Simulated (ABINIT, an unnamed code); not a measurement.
An input for ABINIT 10.8.3.22 (patched build) (LiBr (Fm-3m)):

```
acell 3*1.0 Angstrom
rprim 
  0.000000000000 2.750650000000 2.750650000000
  2.750650000000 0.000000000000 2.750650000000
  2.750650000000 2.750650000000 0.000000000000
ntypat 2
znucl 3 35
natom 2
typat 1 2
xred 
  0.000000000000 0.000000000000 0.000000000000
  0.500000000000 0.500000000000 0.500000000000
pp_dirpath "pseudos"
pseudos "Li.upf, Br.upf"
ecut 33
ngkpt 8 8 8
nshiftk 1
shiftk 0.11 0.21 0.31
kptopt 3
chksymbreak 0
istwfk *1
occopt 1
irdwfk 1
optdriver 99
bs_calctype 1
mbpt_sciss 1.958 eV
bs_loband 3
nband 9
bs_exchange_term 1
bs_coulomb_term 21
bs_coupling 0
bs_algorithm 2
bs_freq_mesh 0 13 0.1 eV
zcut 0.15 eV
ecuteps 3
ecutwfn 16.5
inclvkb 2
mdf_epsinf 3.42
irdden 1
bs_haydock_niter 300
bs_haydock_tol -0.02 0
indata_prefix "in"
outdata_prefix "out"
tmpdata_prefix "tmp"
```

```sh
abinit run.abi > log
```

**Question.** Estimate wall time and host memory on 1 MPI rank of Arm Neoverse V2, shared host.

It took 20 min; on shared hardware allow 10 min to 41 min. Peak host memory was 1.2 GiB.

The kernel grows as the square of the matrix size, and full diagonalisation as its cube.

[Paths, hosts, dates, memory and timing lines, banners, echoed tables and standing remarks are left out of the program output.]

[Logs are printed without paths, hosts, clocks, repeated set-up lines and the standing remarks that a program may print on its own settings, such as how far it seeks lower states.]

[Runs of the session that timed out or met a known fault of the program may be left out.]

[Hosts, paths, dates, database ids (printed as entryN), source tags and the programs' standing remarks are cut or masked in the printed files.]

[G0W0 gaps are taken among the corrected bands and points alone; a level outside them can change the order at an edge.]

[Where the unnamed code stands beside ABINIT at settings called matched, ABINIT's density can come from a denser mesh and the files from another edition; pairs whose starting gaps differed by over 0.03 eV were left out, so agreement reads better than it is.]
